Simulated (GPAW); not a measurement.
# Dielectric function and optical constants of BaF2 (Frankdicksonite), part 2 of 2

Aim: the dielectric function of BaF2 (Frankdicksonite), and the optical constants that follow from it.

GPAW 26.7.0; DFT, PBE, plane-wave PAW (GPAW data sets), scalar-relativistic, RPA, optical limit.

So far. Step 2 (Ground state): There is a gap, 6.80 eV on this mesh (points off the mesh can give less), so no carriers' term is needed.

## 4. Dielectric function, RPA (continued)

The Im ε, E ∥ x has structure finer than the step of the table below, so its rows give means over 0.5 eV, whole bins alone (the curve runs from 0 to 21.9 eV). Peaks (eV: height): 9.62: 3.97, 11.87: 2.64, 14.22: 1.01, 19.09: 1.93, 21.62: 2.06.

Values under the direct gap are tails of Lorentzian lines. Table of Im ε, E ∥ x by photon energy; means over each step:

```csv
photon energy (eV),"Im ε, E ∥ x"
0.5,8.4e-4
1.0,0.00170
1.5,0.00261
2.0,0.00361
2.5,0.00473
3.0,0.00603
3.5,0.00758
4.0,0.00951
4.5,0.0120
5.0,0.0154
5.5,0.0204
6.0,0.0289
6.5,0.0513
7.0,0.220
7.5,0.445
8.0,0.791
8.5,0.998
9.0,1.60
9.5,3.21
10.0,3.36
10.5,3.06
11.0,2.04
11.5,1.63
12.0,2.27
12.5,1.34
13.0,0.574
13.5,0.353
14.0,0.702
14.5,0.883
15.0,0.709
15.5,0.616
16.0,0.652
16.5,0.585
17.0,0.571
17.5,0.964
18.0,1.12
18.5,1.19
19.0,1.65
19.5,0.987
20.0,0.884
20.5,0.963
21.0,1.47
21.5,1.95
```

Table of Re ε, E ∥ x by photon energy:

```csv
photon energy (eV),"Re ε, E ∥ x"
0,2.24
1,2.25
2,2.28
3,2.33
4,2.40
5,2.52
6,2.73
7,3.22
8,3.47
9,3.91
10,1.59
11,0.627
12,0.479
13,0.391
14,1.54
15,1.12
16,1.46
17,1.74
18,1.55
19,1.47
20,1.46
21,2.12
```

The Im ε, E ∥ x has structure finer than the step of the table below, so its rows give means over 0.5 eV, whole bins alone (the curve runs from 0 to 21.9 eV). Peaks (eV: height): without local fields 9.82: 4.39, 11.87: 2.89, 15.73: 2.01, 17.61: 5.02, 19.69: 4.31; with local fields 9.62: 3.97, 11.87: 2.64, 14.22: 1.01, 19.09: 1.93, 21.62: 2.06.

Values under the direct gap are tails of Lorentzian lines. The Im ε, E ∥ x by photon energy; means over each step:

```csv
photon energy (eV),without local fields,with local fields
0.5,9.8e-4,8.4e-4
1.0,0.00199,0.00170
1.5,0.00306,0.00261
2.0,0.00422,0.00361
2.5,0.00552,0.00473
3.0,0.00702,0.00603
3.5,0.00880,0.00758
4.0,0.0110,0.00951
4.5,0.0138,0.0120
5.0,0.0177,0.0154
5.5,0.0233,0.0204
6.0,0.0327,0.0289
6.5,0.0571,0.0513
7.0,0.238,0.220
7.5,0.487,0.445
8.0,0.869,0.791
8.5,1.12,0.998
9.0,1.80,1.60
9.5,3.45,3.21
10.0,3.75,3.36
10.5,3.41,3.06
11.0,2.23,2.04
11.5,1.85,1.63
12.0,2.39,2.27
12.5,1.35,1.34
13.0,0.598,0.574
13.5,0.375,0.353
14.0,0.745,0.702
14.5,0.969,0.883
15.0,0.989,0.709
15.5,1.55,0.616
16.0,1.89,0.652
16.5,1.33,0.585
17.0,2.33,0.571
17.5,4.53,0.964
18.0,3.98,1.12
18.5,3.21,1.19
19.0,1.82,1.65
19.5,3.23,0.987
20.0,2.62,0.884
20.5,1.17,0.963
21.0,0.776,1.47
21.5,0.772,1.95
```

The reflectivity at normal incidence, E ∥ x has structure finer than the step of the table below, so its rows give means over 0.5 eV, whole bins alone (the curve runs from 0 to 21.9 eV). Peaks (eV: height): 9.62: 20.0, 10.45: 18.7, 12.10: 17.9, 14.22: 4.31, 19.09: 11.5, 21.62: 11.3.

The reflectivity at normal incidence, E ∥ x by photon energy; means over each step:

```csv
photon energy (eV),"reflectivity at normal incidence, E ∥ x (%)"
0.5,3.98
1.0,4.01
1.5,4.06
2.0,4.12
2.5,4.21
3.0,4.33
3.5,4.47
4.0,4.65
4.5,4.88
5.0,5.17
5.5,5.55
6.0,6.06
6.5,6.84
7.0,8.04
7.5,8.97
8.0,9.76
8.5,10.5
9.0,13.1
9.5,18.1
10.0,17.7
10.5,18.1
11.0,14.0
11.5,8.84
12.0,16.6
12.5,15.6
13.0,7.01
13.5,0.907
14.0,2.81
14.5,3.59
15.0,2.51
15.5,2.06
16.0,2.42
16.5,2.12
17.0,2.87
17.5,5.02
18.0,5.14
18.5,5.69
19.0,9.12
19.5,4.68
20.0,3.63
20.5,4.37
21.0,7.63
21.5,10.5
```

The loss function −Im 1/ε at q → 0, E ∥ x has structure finer than the step of the table below, so its rows give means over 0.5 eV, whole bins alone (the curve runs from 0 to 21.9 eV). Peaks (eV: height): 11.33: 0.516, 12.92: 1.23, 14.49: 0.450, 19.33: 0.575.

Values under the direct gap are tails of Lorentzian lines. The loss function −Im 1/ε at q → 0, E ∥ x by energy loss; means over each step:

```csv
energy loss (eV),"loss function −Im 1/ε at q → 0, E ∥ x"
0.5,1.7e-4
1.0,3.4e-4
1.5,5.1e-4
2.0,7.0e-4
2.5,8.9e-4
3.0,0.00111
3.5,0.00136
4.0,0.00165
4.5,0.00199
5.0,0.00241
5.5,0.00298
6.0,0.00386
6.5,0.00596
7.0,0.0210
7.5,0.0376
8.0,0.0621
8.5,0.0719
9.0,0.0863
9.5,0.124
10.0,0.226
10.5,0.289
11.0,0.445
11.5,0.391
12.0,0.413
12.5,0.765
13.0,1.04
13.5,0.300
14.0,0.258
14.5,0.409
15.0,0.381
15.5,0.299
16.0,0.265
16.5,0.252
17.0,0.171
17.5,0.205
18.0,0.286
18.5,0.267
19.0,0.372
19.5,0.471
20.0,0.317
20.5,0.265
21.0,0.234
21.5,0.330
```

From ε follow the optical constants at some laser and lamp lines:

```csv
wavelength (nm),n,k,R (%),1/α
800,1.50,0.001,4.1,71 µm
532,1.51,0.001,4.2,30 µm
450,1.52,0.002,4.3,20 µm
405,1.53,0.002,4.3,16 µm
365,1.53,0.002,4.4,12 µm
308,1.55,0.003,4.7,7.9 µm
248,1.59,0.005,5.2,4.1 µm
```

Below the direct gap, k and the depth come from the tails of the Lorentzian lines, not from transitions.

## 5. What came out

| Quantity | Value |
| --- | --- |
| electronic dielectric constant ε∞, mean over x, y and z (by symmetry where fewer were run) (RPA) | 2.24 |
| main peak of Im epsilon, first axis | 9.64 eV |
| centre of weight of the strongest loss peak in the window, first axis | 12.9 eV |

At this level (PBE, RPA) BaF2 has ε∞ = 2.24 and n = 1.50 at 1550 nm, and Im ε peaks at 9.6 eV. On the mesh the gap is 6.78 eV and the least direct gap 6.86 eV, so on this mesh the band edges lie at different points. Local fields change the static value along x from 2.46 to 2.24 (-9 %). Distinct maxima of Im ε, read by a parabola through the highest points, lie at 9.64 eV (4.0), 10.34 eV (3.4), 11.87 eV (2.6) and 21.60 eV (2.1). Excitons and phonon-assisted transitions are missing; PBE gaps are as a rule too small, which pulls the onset down and ε∞ up. Spin-orbit coupling is left out although heavy atoms are present. The sum runs over mesh points, so small or evenly spaced maxima can still be ripples of the mesh. In this version of GPAW the matrix elements of the optical limit are incomplete, which can lower ε − 1 by up to a tenth where first-row anions or d states rule, and shift it by more in d metals.

Wall times of the underlying runs (GPAW, PBE, BaF2, 3 atoms, cutoff 500 eV), all on 1 thread of Arm Neoverse V1, shared host:

| run | k-mesh | local-field cutoff | wall time |
| --- | --- | --- | --- |
| SCF | 6×6×6 | – | 8 s |
| states at fixed density | 9×9×9 | – | 67 s |
| dielectric function | 9×9×9 | 60 eV | 12 s |

Each time is that of one step. Some steps read the files of earlier runs, which need not all be listed here.

[Machine, clock and banner lines and Python warnings are left out of the logs.]

[Logs are printed without paths, hosts, clocks, repeated set-up lines and the standing remarks that a program may print on its own settings, such as how far it seeks lower states.]

[Hosts, paths, dates, database ids (printed as entryN), source tags and the programs' standing remarks are cut or masked in the printed files.]
